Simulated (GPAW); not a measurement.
# CaF2 (Fluorite): G0W0 with GPAW, start to end, part 2 of 2

How does a plane-wave GW calculation on CaF2 (Fluorite) run from the first input to the gap?

GPAW 26.7.0; LDA and many-body steps on it, plane waves. Known limits of the many-body steps: not at the basis limit.

So far. Step 3 (Bands along the symmetry lines): The gap is 6.897 eV, as in the run before at this level. Step 4 (Empty states on the mesh, 6×6×6 mesh, 224 bands): On this mesh the gap is 6.897 eV.

### Step 5. Screening and self-energy, 6×6×6 mesh, 214 bands, screening to 175 eV

G0W0 replaces the xc potential by the self-energy, built once from these orbitals. Only a window of levels is corrected, while the sums run over the empty bands that the input names.

This step: G0W0 on LDA, plane waves, PAW.

Contents of run.py:

```python
import json
import numpy as np
from gpaw.mpi import world
from gpaw.response.g0w0 import G0W0

gw = G0W0('full.gpw',
    filename='gw',
    kpts=[0, 12],
    bands=(10, 14),
    ecut=175,
    nbands=214,
    integrate_gamma='WS',
    ppa=True)
gw.calculate()
res = {mode: {k: v for k, v in r.items() if k != 'sigma_eskwn'}
       for mode, r in gw.all_results.items()}

if world.rank == 0:
    with open('result.json', 'w') as f:
        json.dump(res, f, default=lambda x: x.tolist())
```

Started as:

```sh
mpirun -n 8 gpaw python run.py
```

Numbers of over 12 decimals in the logs are rounded to 6 here.

What it wrote:

```text
Using integrator: PointIntegrator
FrequencyGridDescriptor(from 0.000+0.000j to 0.000+27.211j eV, 2 points)
Nonperiodic BCs:  [False False False]
Using integrator: PointIntegrator
FrequencyGridDescriptor(from 0.000+0.000j to 0.000+27.211j eV, 2 points)
Nonperiodic BCs:  [False False False]
  ___  _ _ _
 |   || | | |
 | | || | | |
 |__ ||_____|
 |___|

BZ k-points: Symmetries present (total): 48

  [... matrices ...]
216 k-points: 6 x 6 x 6 Monkhorst-Pack grid + [1/12,1/12,1/12]
16 k-points in the irreducible part of the Brillouin zone
       k-points in crystal coordinates                weights
   0:     0.00000000    0.00000000    0.00000000          1/216
   1:     0.16666667    0.16666667    0.00000000          6/216
   2:     0.16666667    0.16666667    0.16666667          8/216
   3:     0.33333333    0.16666667    0.16666667         12/216
   4:     0.33333333    0.33333333   -0.33333333         12/216
   5:     0.33333333    0.33333333    0.00000000          6/216
   6:     0.33333333    0.33333333    0.16666667         24/216
   7:     0.33333333    0.33333333    0.33333333          8/216
   8:     0.50000000    0.33333333   -0.33333333         24/216
   9:     0.50000000    0.33333333   -0.16666667         12/216
          ...
  15:     0.50000000    0.50000000    0.50000000          4/216

Distributing spins, k-points and bands (1 x 2 x 4) over 8 processes
Number of blocks: 1

Quasi particle states:
k-points (IBZ indices): [0, 12]
Band range: (10, 14)
  [... matrices ...]
Computational parameters:
Plane wave cut-off: 175 eV
Number of bands: 214
Coulomb cutoff: None
Broadening: 0.1 eV

fxc modes: GW
Kernel: RPA
Using Godby-Needs plasmon-pole approximation:
  Fitting energy: i*E0, E0 = 1.000 Hartree
Summing all q:

Calculating screened Coulomb potential
No Coulomb truncation
FrequencyGridDescriptor(from 0.000+0.000j to 0.000+27.211j eV, 2 points)
Removing empty qpoint cache files...

Calculating chi0 body with:
    Ground state adapter containing:
    Number of spins: 1
    Number of kpoints: 216
    Number of irreducible kpoints: 16
    Number of completely occupied states: 12
    Number of partially occupied states: 12
    Occupied states memory: 2.53125 M / cpu

    Linear response parametrization:
    q_c: [1.3877787807814457e-17, 1.3877787807814457e-17, 1.3877787807814457e-17]
    Number of frequency points: 2
    Planewave cutoff: 175.0
    Number of bands: 214
    Number of planewaves: 181
    Broadening (eta): 1e-06
    comm.size: 8
    kncomm.size: 8
    blockcomm.size: 1

    Memory estimate of potentially large arrays:
        chi0_wGG: 0.999786 M / cpu
Integrating chi0 body.

Symmetries of q_c:
    Direct symmetries (Uq -> q): 48
    Indirect symmetries (TUq -> q): 0
In total 48 allowed symmetries.

  [... matrices ...]
16 groups of equivalent kpoints. 92.592593% reduction.

Integral kind: response function
Integrating chi0 head and wings.

Symmetries of q_c:
    Direct symmetries (Uq -> q): 48
    Indirect symmetries (TUq -> q): 0
In total 48 allowed symmetries.

  [... matrices ...]
16 groups of equivalent kpoints. 92.592593% reduction.

Integral kind: response function wings

Calculating chi0 body with:
    Ground state adapter containing:
    Number of spins: 1
    Number of kpoints: 216
    Number of irreducible kpoints: 16
    Number of completely occupied states: 12
    Number of partially occupied states: 12
[... the further q-points ...]

Results:
f:      Occupation numbers
eps:     KS-eigenvalues [eV]
vxc:     KS vxc [eV]
exx:     Exact exchange [eV]
sigma:   Self-energies [eV]
dsigma:  Self-energy derivatives
Z:       Renormalization factors
qp:      QP-energies [eV]

k-point 0 (0): (0.000, 0.000, 0.000)                GW
band       f     eps     vxc     exx   sigma  dsigma       Z      qp
                                                                   GW
  10   1.000   0.282 -24.016 -31.394   4.930  -0.245   0.803  -1.684
  11   1.000   0.282 -24.016 -31.394   4.930  -0.245   0.803  -1.684
  12   0.000   7.441 -11.065  -6.091  -3.209  -0.128   0.886   9.006
  13   0.000   9.557 -16.195  -7.989  -4.026  -0.151   0.869  13.190

k-point 1 (12): (0.500, 0.500, 0.000)                GW
band       f     eps     vxc     exx   sigma  dsigma       Z      qp
                                                                   GW
  10   1.000   0.179 -23.814 -31.135   4.904  -0.246   0.803  -1.761
  11   1.000   0.544 -24.455 -31.831   4.984  -0.246   0.802  -1.375
  12   0.000   8.420 -14.596  -8.038  -3.351  -0.148   0.871  11.213
  13   0.000   9.936 -17.548  -9.373  -3.965  -0.152   0.868  13.590
```

The job ended after 1.9 min (8 MPI ranks of AMD EPYC 9R45, shared host; peak memory 2.5 GiB; 15 min of CPU time).

This step gave:

* G0W0 gap on the points computed: 10.38 eV
* least direct G0W0 gap on the computed points: 10.69 eV
* Z at the valence top: 0.8025
* Z at the conduction bottom: 0.8864
* starting gap on the mesh: 6.897 eV
* k of the valence top: 0.5, 0.5, 0
* k of the conduction bottom: 0, 0, 0

The gap on the mesh goes from 6.90 eV to 10.38 eV, a correction of +3.48 eV.

Limits: finite bands, cutoff and mesh. v1 is the top filled band, c1 the lowest empty one. Levels before and after the correction, in eV, zero at the valence-band top of each column:

```tsv
	conduction bottom	valence top
Kohn-Sham	6.90	0.00
G0W0	10.38	0.00
```

```tsv
	level	energy (eV)
Kohn-Sham	Γ v2-v1	-0.262
Kohn-Sham	Γ c1	6.897
Kohn-Sham	Γ c2	9.013
Kohn-Sham	(0.5 0.5 0) v2	-0.366
Kohn-Sham	(0.5 0.5 0) v1	0.000
Kohn-Sham	(0.5 0.5 0) c1	7.875
Kohn-Sham	(0.5 0.5 0) c2	9.392
G0W0	Γ v2-v1	-0.309
G0W0	Γ c1	10.381
G0W0	Γ c2	14.565
G0W0	(0.5 0.5 0) v2	-0.386
G0W0	(0.5 0.5 0) v1	0.000
G0W0	(0.5 0.5 0) c1	12.588
G0W0	(0.5 0.5 0) c2	14.965
```

### Step 6. Where the time went

Times are wall times on 8 MPI ranks of AMD EPYC 9R45, shared host, good to a factor of about two.

```tsv
step	time	share	memory (GiB)
ground state	4 s	3 %	1.2
bands along the symmetry lines	4.1 s	3 %	1.4
empty states on the mesh	6.3 s	5 %	2.2
screening and self-energy	1.9 min	89 %	2.5
```

### Step 7. Outcome

| Item | Value |
| --- | --- |
| LDA gap | 6.90 eV, indirect |
| G0W0 gap on the mesh | 10.38 eV |
| GW settings | 6×6×6 mesh, 214 bands, screening to 175 eV, Godby-Needs plasmon pole |
| known limits | not at the basis limit |

G0W0 moves the gap on the mesh from 6.90 eV to 10.38 eV (+3.48 eV), with Z of 0.80 and 0.89 at the edges. Only 2 of the mesh's irreducible points were corrected, so a valley elsewhere could overtake. The dearest step here is «screening and self-energy». Bands and cutoff are finite, so the gap is not at the basis limit. The miss can reach some tenths of an eV and take either sign; the mesh is an error of its own. These stock PAW sets were not made for GW. In the G0W0 run levels were corrected at 2 k points alone, so a gap called «on the mesh» is the least over those, and an edge elsewhere would be missed.

[Paths, hosts, dates, memory and timing lines, banners, echoed tables and standing remarks are left out of the program output.]

[Logs are printed without paths, hosts, clocks, repeated set-up lines and the standing remarks that a program may print on its own settings, such as how far it seeks lower states.]

[Runs of the session that timed out or met a known fault of the program may be left out.]

[Hosts, paths, dates, database ids (printed as entryN), source tags and the programs' standing remarks are cut or masked in the printed files.]
